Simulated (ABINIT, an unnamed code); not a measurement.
# FeS2 (Marcasite): G0W0 with ABINIT, start to end, part 2 of 3

Aim: the G0W0 gap of FeS2 (Marcasite) on PBE, step by step.

ABINIT 10.8.3; PBE and many-body steps on it, plane waves. Known limits of the many-body steps: not at the basis limit; no spin polarisation; d states lean on the start; coarse k mesh.

So far. Step 2 (Ground state): The gap is indirect, with the least direct gap 0.27 eV higher.

### 3. Bands along the symmetry lines

Level of this step: DFT, PBE, plane waves, norm-conserving pseudopotentials (ABINIT).

Levels along a band path, at the cheap level, show where the edges lie and whether the meshes to come will hold them.

File run.abi:

```
acell 3*1.0 Angstrom
rprim 
  4.444600000000 0.000000000000 0.000000000000
  0.000000000000 5.424600000000 0.000000000000
  0.000000000000 0.000000000000 3.386400000000
ntypat 2
znucl 26 16
natom 6
typat 1 1 2 2 2 2
xred 
  0.000000000000 0.000000000000 0.000000000000
  0.500000000000 0.500000000000 0.500000000000
  0.200400000000 0.378700000000 0.000000000000
  0.799600000000 0.621300000000 0.000000000000
  0.700400000000 0.121300000000 0.500000000000
  0.299600000000 0.878700000000 0.500000000000
pp_dirpath "pseudos"
pseudos "Fe.upf, S.upf"
ecut 41
iscf -2
irdden 1
kptopt 0
nkpt 100
kpt 
  0.00000000 0.00000000 0.00000000
  0.06250000 0.00000000 0.00000000
  0.12500000 0.00000000 0.00000000
  0.18750000 0.00000000 0.00000000
  0.25000000 0.00000000 0.00000000
  0.31250000 0.00000000 0.00000000
  0.37500000 0.00000000 0.00000000
  0.43750000 0.00000000 0.00000000
  0.50000000 0.00000000 0.00000000
  0.50000000 0.06250000 0.00000000
  0.50000000 0.12500000 0.00000000
  0.50000000 0.18750000 0.00000000
  0.50000000 0.25000000 0.00000000
  0.50000000 0.31250000 0.00000000
  0.50000000 0.37500000 0.00000000
  0.50000000 0.43750000 0.00000000
  0.50000000 0.50000000 0.00000000
  0.43750000 0.50000000 0.00000000
  0.37500000 0.50000000 0.00000000
  0.31250000 0.50000000 0.00000000
  0.25000000 0.50000000 0.00000000
  0.18750000 0.50000000 0.00000000
  0.12500000 0.50000000 0.00000000
  0.06250000 0.50000000 0.00000000
  0.00000000 0.50000000 0.00000000
  0.00000000 0.43750000 0.00000000
  0.00000000 0.37500000 0.00000000
  0.00000000 0.31250000 0.00000000
  0.00000000 0.25000000 0.00000000
  0.00000000 0.18750000 0.00000000
  0.00000000 0.12500000 0.00000000
  0.00000000 0.06250000 0.00000000
  0.00000000 0.00000000 0.00000000
  0.00000000 0.00000000 0.06250000
  0.00000000 0.00000000 0.12500000
  0.00000000 0.00000000 0.18750000
  0.00000000 0.00000000 0.25000000
  0.00000000 0.00000000 0.31250000
  0.00000000 0.00000000 0.37500000
  0.00000000 0.00000000 0.43750000
  0.00000000 0.00000000 0.50000000
  0.06250000 0.00000000 0.50000000
  0.12500000 0.00000000 0.50000000
  0.18750000 0.00000000 0.50000000
  0.25000000 0.00000000 0.50000000
  0.31250000 0.00000000 0.50000000
  0.37500000 0.00000000 0.50000000
  0.43750000 0.00000000 0.50000000
  0.50000000 0.00000000 0.50000000
  0.50000000 0.06250000 0.50000000
  0.50000000 0.12500000 0.50000000
  0.50000000 0.18750000 0.50000000
  0.50000000 0.25000000 0.50000000
  0.50000000 0.31250000 0.50000000
  0.50000000 0.37500000 0.50000000
  0.50000000 0.43750000 0.50000000
  0.50000000 0.50000000 0.50000000
  0.43750000 0.50000000 0.50000000
  0.37500000 0.50000000 0.50000000
  0.31250000 0.50000000 0.50000000
  0.25000000 0.50000000 0.50000000
  0.18750000 0.50000000 0.50000000
  0.12500000 0.50000000 0.50000000
  0.06250000 0.50000000 0.50000000
  0.00000000 0.50000000 0.50000000
  0.00000000 0.43750000 0.50000000
  0.00000000 0.37500000 0.50000000
  0.00000000 0.31250000 0.50000000
  0.00000000 0.25000000 0.50000000
  0.00000000 0.18750000 0.50000000
  0.00000000 0.12500000 0.50000000
  0.00000000 0.06250000 0.50000000
  0.00000000 0.00000000 0.50000000
  0.50000000 0.00000000 0.00000000
  0.50000000 0.00000000 0.06250000
  0.50000000 0.00000000 0.12500000
  0.50000000 0.00000000 0.18750000
  0.50000000 0.00000000 0.25000000
  0.50000000 0.00000000 0.31250000
  0.50000000 0.00000000 0.37500000
  0.50000000 0.00000000 0.43750000
  0.50000000 0.00000000 0.50000000
  0.00000000 0.50000000 0.00000000
  0.00000000 0.50000000 0.06250000
  0.00000000 0.50000000 0.12500000
  0.00000000 0.50000000 0.18750000
  0.00000000 0.50000000 0.25000000
  0.00000000 0.50000000 0.31250000
  0.00000000 0.50000000 0.37500000
  0.00000000 0.50000000 0.43750000
  0.00000000 0.50000000 0.50000000
  0.50000000 0.50000000 0.00000000
  0.50000000 0.50000000 0.06250000
  0.50000000 0.50000000 0.12500000
  0.50000000 0.50000000 0.18750000
  0.50000000 0.50000000 0.25000000
  0.50000000 0.50000000 0.31250000
  0.50000000 0.50000000 0.37500000
  0.50000000 0.50000000 0.43750000
  0.50000000 0.50000000 0.50000000
istwfk *1
nband 35
nbdbuf 2
tolwfr 1e-08
nstep 40
prtwf 0
prtvol 0
indata_prefix "in"
outdata_prefix "out"
tmpdata_prefix "tmp"
```

Started as:

```console
$ OMP_NUM_THREADS=1 mpirun -n 16 abinit run.abi > log
```

Numbers of over 12 decimals in the logs are rounded to 6 here.

Output:

```text
.Version 10.8.3 of ABINIT. v10.8.2 released Aug 2026.

 Symmetries : space group Pn n m (# 58); Bravais oP (primitive ortho.)
[... echo of the input left out ...]
== DATASET  1 ==================================================================
-   mpi_nproc: 16, omp_nthreads: 1 (-1 if OMP is not activated)

--- !DatasetInfo
iteration_state: {dtset: 1, }
dimensions: {natom: 6, nkpt: 100, mband: 35, nsppol: 1, nspinor: 1, nspden: 1, mpw: 6944, }
cutoff_energies: {ecut:  41.0, pawecutdg:  -1.0, }
electrons: {nelect:   5.60000000E+01, charge:   0.00000000E+00, occopt:   1.00000000E+00, tsmear:   1.00000000E-02, }

 Real(R)+Recip(G) space primitive vectors, cartesian coordinates (Bohr,Bohr^-1):
 R(1)=  8.3990767  0.0000000  0.0000000  G(1)=  0.1190607  0.0000000  0.0000000
 R(2)=  0.0000000 10.2510083  0.0000000  G(2)=  0.0000000  0.0975514  0.0000000
 R(3)=  0.0000000  0.0000000  6.3993686  G(3)=  0.0000000  0.0000000  0.1562654
 Unit cell volume ucvol=  5.5097927E+02 bohr^3
 Angles (23,13,12)=  9.00000000E+01  9.00000000E+01  9.00000000E+01 degrees

 getcut: wavevector=  0.0000  0.0000  0.0000  ngfft=  50  60  40
         ecut(hartree)=     41.000   => boxcut(ratio)=   2.03062

--- Pseudopotential description ------------------------------------------------
- Fe Generated using ONCVPSP code by D. R. Hamann
- 26.00000  16.00000  171031                  znucl, zion, pspdat
12 -101130 2 -1 1426                          pspcod,pspxc,lmax,lloc,mmax
     nproj     2     2     2
  pspatm : epsatm=   15.00261711
         --- l  ekb(1:nproj) -->
             0   10.165788    1.464615
             1    1.604130   -0.486925
             2   -5.507915   -2.033348
 pspatm: atomic psp has been read  and splines computed

- S Generated using ONCVPSP code by D. R. Hamann
- 16.00000   6.00000  171031                  znucl, zion, pspdat
12 -101130 2 -1 1146                          pspcod,pspxc,lmax,lloc,mmax
     nproj     2     2     2
  pspatm : epsatm=    9.01821529
         --- l  ekb(1:nproj) -->
[...]
pspatm: atomic psp has been read  and splines computed

--------------------------------------------------------------------------------

================================================================================
 prteigrs : about to open file out_EIG
 Non-SCF case, kpt    1 (  0.00000  0.00000  0.00000), residuals and eigenvalues=
  2.85E-09  5.11E-09  3.39E-09  7.50E-09  3.89E-09  4.01E-09  3.70E-09  6.02E-09
  4.69E-09  5.32E-09  6.33E-09  6.04E-09  6.78E-09  4.97E-09  5.89E-09  8.94E-09
  6.65E-09  7.09E-09  9.10E-09  6.55E-09  9.80E-09  6.66E-09  2.37E-09  3.10E-09
[...]
-2.8419E+00 -2.8419E+00 -1.5989E+00 -1.5989E+00 -1.5949E+00 -1.5948E+00
 -1.5932E+00 -1.5932E+00 -2.7800E-01 -1.9568E-01 -1.1801E-01 -9.2644E-02
  5.9844E-02  1.1870E-01  1.3047E-01  1.5480E-01  1.8627E-01  1.8927E-01
[...]
4.1691E-01  4.1691E-01  4.2862E-01  4.2862E-01  5.8185E-01
 Non-SCF case, kpt  100 (  0.50000  0.50000  0.50000), residuals and eigenvalues=
[...]
2.0486E-01  2.0486E-01  2.4158E-01  2.4158E-01  2.9121E-01  2.9121E-01
  3.1914E-01  3.1914E-01  3.2985E-01  3.2985E-01  4.0217E-01  4.0217E-01
  4.1485E-01  4.1485E-01  4.3096E-01  4.3096E-01  5.7807E-01

--- !ResultsGS
iteration_state: {dtset: 1, }
comment   : Summary of ground state results
lattice_vectors:
- [  8.3990767,   0.0000000,   0.0000000, ]
- [  0.0000000,  10.2510083,   0.0000000, ]
- [  0.0000000,   0.0000000,   6.3993686, ]
lattice_lengths: [   8.39908,   10.25101,    6.39937, ]
lattice_angles: [ 90.000,  90.000,  90.000, ] # degrees, (23, 13, 12)
lattice_volume:   5.5097927E+02
convergence: {deltae:  0.000E+00, res2:  0.000E+00, residm:  9.992E-09, diffor:  0.000E+00, }
etotal    :  -2.94929740E+02
entropy   :   0.00000000E+00
fermie    :   3.40295897E-01
cartesian_stress_tensor: null
pressure_GPa: null
xred      :
- [  0.0000E+00,   0.0000E+00,   0.0000E+00, Fe]
- [  5.0000E-01,   5.0000E-01,   5.0000E-01, Fe]
- [  2.0040E-01,   3.7870E-01,   0.0000E+00,  S]
- [  7.9960E-01,   6.2130E-01,   0.0000E+00,  S]
- [  7.0040E-01,   1.2130E-01,   5.0000E-01,  S]
- [  2.9960E-01,   8.7870E-01,   5.0000E-01,  S]
cartesian_forces: null
force_length_stats: {min: null, max: null, mean: null, }

 Integrated electronic density in atomic spheres:
 ------------------------------------------------
 Atom  Sphere_radius  Integrated_density
[...]
================================================================================

 ----iterations are completed or convergence reached----

 Mean square residual over all n,k,spin=   52.932E-10; max=  99.920E-10
 reduced coordinates (array xred) for    6 atoms
[...]
cartesian coordinates (angstrom) at end:
    1      0.000000     0.000000     0.000000
    2      2.222300     2.712300     1.693200
    3      0.890698     2.054296     0.000000
    4      3.553902     3.370304     0.000000
    5      3.112998     0.658004     1.693200
    6      1.331602     4.766596     1.693200
 length scales=  1.889726125908  1.889726125908  1.889726125908 bohr
              =  1.000000000000  1.000000000000  1.000000000000 angstroms
 prteigrs : about to open file out_EIG
 Eigenvalues (hartree) for nkpt= 100  k points:
 kpt#   1, nband= 35, wtk=  1.00000, kpt=  0.0000  0.0000  0.0000 (reduced coord)
[...]
kpt#   2, nband= 35, wtk=  1.00000, kpt=  0.0625  0.0000  0.0000 (reduced coord)
[...]
kpt#   3, nband= 35, wtk=  1.00000, kpt=  0.1250  0.0000  0.0000 (reduced coord)
[...]
kpt#  99, nband= 35, wtk=  1.00000, kpt=  0.5000  0.5000  0.4375 (reduced coord)
[...]
0.42862    0.42862    0.58185
 kpt# 100, nband= 35, wtk=  1.00000, kpt=  0.5000  0.5000  0.5000 (reduced coord)
[...]
0.20192    0.20192    0.20486    0.20486    0.24158    0.24158    0.29121    0.29121
   0.31914    0.31914    0.32985    0.32985    0.40217    0.40217    0.41485    0.41485
   0.43096    0.43096    0.57807

== END DATASET(S) ==============================================================
================================================================================

 -outvars: echo values of variables after computation  --------
            nband          35
             nkpt         100
          spgroup          58
 [... the other variables as echoed above ...]

 Calculation completed.
```

Numbers from this step:

```
gap                        : 0.7859 eV
k of the valence top       : 0.4375, 0, 0
k of the conduction bottom : 0, 0.5, 0.5
least direct gap           : 1.083 eV
```

The gap is 0.786 eV, −0.044 eV from the run before at this level.

Electronic bands along the path, in eV, zero at the top of the highest filled band:

| point | band 25 | band 26 | band 27 | band 28 | band 29 | band 30 | band 31 | band 32 |
| --- | --- | --- | --- | --- | --- | --- | --- | --- |
| Γ | -0.98 | -0.75 | -0.72 | -0.55 | 1.19 | 1.37 | 2.74 | 3.02 |
| halfway | -0.84 | -0.75 | -0.72 | -0.41 | 1.49 | 1.77 | 2.07 | 2.15 |
| X | -0.67 | -0.67 | -0.12 | -0.12 | 1.66 | 1.66 | 1.94 | 1.94 |
| halfway | -0.79 | -0.79 | -0.45 | -0.45 | 1.69 | 1.69 | 1.75 | 1.75 |
| S | -1.11 | -1.11 | -0.89 | -0.89 | 1.30 | 1.30 | 1.83 | 1.83 |
| halfway | -0.84 | -0.84 | -0.47 | -0.47 | 1.39 | 1.39 | 2.30 | 2.30 |
| Y | -0.83 | -0.83 | -0.34 | -0.34 | 1.10 | 1.10 | 2.36 | 2.36 |
| halfway | -0.97 | -0.76 | -0.57 | -0.56 | 1.12 | 1.21 | 2.65 | 2.67 |
| Γ | -0.98 | -0.75 | -0.72 | -0.55 | 1.19 | 1.37 | 2.74 | 3.02 |
| halfway | -0.95 | -0.95 | -0.18 | -0.07 | 1.50 | 1.60 | 1.67 | 2.40 |
| Z | -0.92 | -0.92 | -0.38 | -0.38 | 1.38 | 1.38 | 1.60 | 1.60 |
| halfway | -0.84 | -0.84 | -0.33 | -0.33 | 1.26 | 1.26 | 1.80 | 1.80 |
| U | -0.77 | -0.77 | -0.31 | -0.31 | 1.46 | 1.46 | 1.98 | 1.98 |
| halfway | -0.89 | -0.89 | -0.32 | -0.32 | 1.50 | 1.50 | 1.86 | 1.86 |
| R | -0.62 | -0.62 | -0.33 | -0.33 | 1.64 | 1.64 | 1.98 | 1.98 |
| halfway | -1.08 | -1.08 | -0.34 | -0.34 | 1.15 | 1.15 | 2.15 | 2.15 |
| T | -1.41 | -1.41 | -0.35 | -0.35 | 0.79 | 0.79 | 2.07 | 2.07 |
| halfway | -1.00 | -1.00 | -0.36 | -0.36 | 1.03 | 1.03 | 1.92 | 1.92 |
| Z | -0.92 | -0.92 | -0.38 | -0.38 | 1.38 | 1.38 | 1.60 | 1.60 |
| jump to X | -0.67 | -0.67 | -0.12 | -0.12 | 1.66 | 1.66 | 1.94 | 1.94 |
| halfway | -0.88 | -0.88 | -0.24 | -0.24 | 1.02 | 1.02 | 2.23 | 2.23 |
| U | -0.77 | -0.77 | -0.31 | -0.31 | 1.46 | 1.46 | 1.98 | 1.98 |
| jump to Y | -0.83 | -0.83 | -0.34 | -0.34 | 1.10 | 1.10 | 2.36 | 2.36 |
| halfway | -0.93 | -0.93 | -0.02 | -0.02 | 1.31 | 1.31 | 1.78 | 1.78 |
| T | -1.41 | -1.41 | -0.35 | -0.35 | 0.79 | 0.79 | 2.07 | 2.07 |
| jump to S | -1.11 | -1.11 | -0.89 | -0.89 | 1.30 | 1.30 | 1.83 | 1.83 |

### 4. Empty states on the mesh, 4×2×4 mesh, 111 bands

The sums over transitions need many empty states on a uniform mesh; this step solves for them.

File run.abi:

```
acell 3*1.0 Angstrom
rprim 
  4.444600000000 0.000000000000 0.000000000000
  0.000000000000 5.424600000000 0.000000000000
  0.000000000000 0.000000000000 3.386400000000
ntypat 2
znucl 26 16
natom 6
typat 1 1 2 2 2 2
xred 
  0.000000000000 0.000000000000 0.000000000000
  0.500000000000 0.500000000000 0.500000000000
  0.200400000000 0.378700000000 0.000000000000
  0.799600000000 0.621300000000 0.000000000000
  0.700400000000 0.121300000000 0.500000000000
  0.299600000000 0.878700000000 0.500000000000
pp_dirpath "pseudos"
pseudos "Fe.upf, S.upf"
ecut 41
ngkpt 4 2 4
nshiftk 1
shiftk 0 0 0
kptopt 1
chksymbreak 0
iscf -2
irdden 1
istwfk *1
nband 111
nbdbuf 10
tolwfr 1e-09
nstep 60
prtvol 0
indata_prefix "in"
outdata_prefix "out"
tmpdata_prefix "tmp"
```

Output:

```text
.Version 10.8.3 of ABINIT. v10.8.2 released Aug 2026.

 Symmetries : space group Pn n m (# 58); Bravais oP (primitive ortho.)
[... echo of the input left out ...]
== DATASET  1 ==================================================================
-   mpi_nproc: 16, omp_nthreads: 1 (-1 if OMP is not activated)
-    --> not optimal distribution: autoparal keyword recommended in input file <--

--- !DatasetInfo
iteration_state: {dtset: 1, }
dimensions: {natom: 6, nkpt: 18, mband: 111, nsppol: 1, nspinor: 1, nspden: 1, mpw: 6944, }
cutoff_energies: {ecut:  41.0, pawecutdg:  -1.0, }
electrons: {nelect:   5.60000000E+01, charge:   0.00000000E+00, occopt:   1.00000000E+00, tsmear:   1.00000000E-02, }

 Real(R)+Recip(G) space primitive vectors, cartesian coordinates (Bohr,Bohr^-1):
 R(1)=  8.3990767  0.0000000  0.0000000  G(1)=  0.1190607  0.0000000  0.0000000
 R(2)=  0.0000000 10.2510083  0.0000000  G(2)=  0.0000000  0.0975514  0.0000000
 R(3)=  0.0000000  0.0000000  6.3993686  G(3)=  0.0000000  0.0000000  0.1562654
 Unit cell volume ucvol=  5.5097927E+02 bohr^3
 Angles (23,13,12)=  9.00000000E+01  9.00000000E+01  9.00000000E+01 degrees

 getcut: wavevector=  0.0000  0.0000  0.0000  ngfft=  50  60  40
         ecut(hartree)=     41.000   => boxcut(ratio)=   2.03062

--- Pseudopotential description ------------------------------------------------
- Fe Generated using ONCVPSP code by D. R. Hamann
- 26.00000  16.00000  171031                  znucl, zion, pspdat
12 -101130 2 -1 1426                          pspcod,pspxc,lmax,lloc,mmax
     nproj     2     2     2
  pspatm : epsatm=   15.00261711
         --- l  ekb(1:nproj) -->
             0   10.165788    1.464615
             1    1.604130   -0.486925
             2   -5.507915   -2.033348
 pspatm: atomic psp has been read  and splines computed

- S Generated using ONCVPSP code by D. R. Hamann
- 16.00000   6.00000  171031                  znucl, zion, pspdat
12 -101130 2 -1 1146                          pspcod,pspxc,lmax,lloc,mmax
     nproj     2     2     2
  pspatm : epsatm=    9.01821529
         --- l  ekb(1:nproj) -->
[...]
pspatm: atomic psp has been read  and splines computed

--------------------------------------------------------------------------------

================================================================================
 prteigrs : about to open file out_EIG
 Non-SCF case, kpt    1 (  0.00000  0.00000  0.00000), residuals and eigenvalues=
  3.34E-10  2.68E-10  1.61E-10  3.52E-10  2.06E-10  2.14E-10  3.41E-10  2.24E-10
  1.56E-10  1.74E-10  3.60E-10  2.09E-10  2.42E-10  3.49E-10  4.74E-10  3.91E-10
  6.53E-10  3.80E-10  6.61E-10  4.19E-10  3.29E-10  6.06E-10  1.01E-10  7.72E-10
[...]
1.08E-06  5.49E-07  4.04E-06  1.45E-05  3.88E-05  3.23E-04  4.70E-04
 -2.8419E+00 -2.8419E+00 -1.5989E+00 -1.5989E+00 -1.5949E+00 -1.5948E+00
 -1.5932E+00 -1.5932E+00 -2.7800E-01 -1.9568E-01 -1.1801E-01 -9.2644E-02
  5.9844E-02  1.1870E-01  1.3047E-01  1.5480E-01  1.8627E-01  1.8927E-01
[...]
1.8302E+00  1.8332E+00  1.8586E+00  1.8893E+00  1.8920E+00  1.9091E+00
  1.9113E+00  1.9586E+00  1.9808E+00  1.9888E+00  2.0159E+00  2.0333E+00
[...]
prteigrs : prtvol=0 or 1, do not print more k-points.

--- !ResultsGS
iteration_state: {dtset: 1, }
comment   : Summary of ground state results
lattice_vectors:
- [  8.3990767,   0.0000000,   0.0000000, ]
- [  0.0000000,  10.2510083,   0.0000000, ]
- [  0.0000000,   0.0000000,   6.3993686, ]
lattice_lengths: [   8.39908,   10.25101,    6.39937, ]
lattice_angles: [ 90.000,  90.000,  90.000, ] # degrees, (23, 13, 12)
lattice_volume:   5.5097927E+02
convergence: {deltae:  0.000E+00, res2:  0.000E+00, residm:  9.992E-10, diffor:  0.000E+00, }
etotal    :  -2.94929740E+02
entropy   :   0.00000000E+00
fermie    :   3.40295897E-01
cartesian_stress_tensor: null
pressure_GPa: null
xred      :
- [  0.0000E+00,   0.0000E+00,   0.0000E+00, Fe]
- [  5.0000E-01,   5.0000E-01,   5.0000E-01, Fe]
- [  2.0040E-01,   3.7870E-01,   0.0000E+00,  S]
- [  7.9960E-01,   6.2130E-01,   0.0000E+00,  S]
- [  7.0040E-01,   1.2130E-01,   5.0000E-01,  S]
- [  2.9960E-01,   8.7870E-01,   5.0000E-01,  S]
cartesian_forces: null
force_length_stats: {min: null, max: null, mean: null, }

 Integrated electronic density in atomic spheres:
 ------------------------------------------------
 Atom  Sphere_radius  Integrated_density
[...]
================================================================================

 ----iterations are completed or convergence reached----

 Mean square residual over all n,k,spin=   43.987E-11; max=  99.916E-11
 reduced coordinates (array xred) for    6 atoms
[...]
0.700400000000      0.121300000000      0.500000000000
       0.299600000000      0.878700000000      0.500000000000

 cartesian coordinates (angstrom) at end:
    1      0.000000     0.000000     0.000000
    2      2.222300     2.712300     1.693200
    3      0.890698     2.054296     0.000000
    4      3.553902     3.370304     0.000000
    5      3.112998     0.658004     1.693200
    6      1.331602     4.766596     1.693200
 length scales=  1.889726125908  1.889726125908  1.889726125908 bohr
              =  1.000000000000  1.000000000000  1.000000000000 angstroms
 prteigrs : about to open file out_EIG
 Eigenvalues (hartree) for nkpt=  18  k points:
 kpt#   1, nband=111, wtk=  0.03125, kpt=  0.0000  0.0000  0.0000 (reduced coord)
[...]
1.72243    1.72792    1.72976    1.75277    1.77470    1.80005    1.80136    1.82575
   1.83018    1.83317    1.85857    1.88932    1.89197    1.90914    1.91131    1.95855
   1.98079    1.98882    2.01593    2.03331    2.04346    2.05514    2.05661
 prteigrs : prtvol=0 or 1, do not print more k-points.

== END DATASET(S) ==============================================================
================================================================================

 -outvars: echo values of variables after computation  --------
            nband         111
             nkpt          18
          spgroup          58
 [... the other variables as echoed above ...]

 Calculation completed.
```

This step gave:

```
gap                                                           : 0.8106 eV
k of the valence top                                          : 0, 0.5, 0.25
k of the conduction bottom                                    : 0, 0.5, 0.5
least direct gap                                              : 1.134 eV
k points computed                                             : 18
lowest point of the top converged band, above the valence top : 41.41 eV
```

On this mesh the gap is 0.811 eV.

[end of part 2 of 3]

[Paths, hosts, dates, memory and timing lines, banners, echoed tables and standing remarks are left out of the program output.]

[Logs are printed without paths, hosts, clocks, repeated set-up lines and the standing remarks that a program may print on its own settings, such as how far it seeks lower states.]

[Runs of the session that timed out or met a known fault of the program may be left out.]

[Hosts, paths, dates, database ids (printed as entryN), source tags and the programs' standing remarks are cut or masked in the printed files.]

[G0W0 gaps are taken among the corrected bands and points alone; a level outside them can change the order at an edge.]

[Where the unnamed code stands beside ABINIT at settings called matched, ABINIT's density can come from a denser mesh and the files from another edition; pairs whose starting gaps differed by over 0.03 eV were left out, so agreement reads better than it is.]
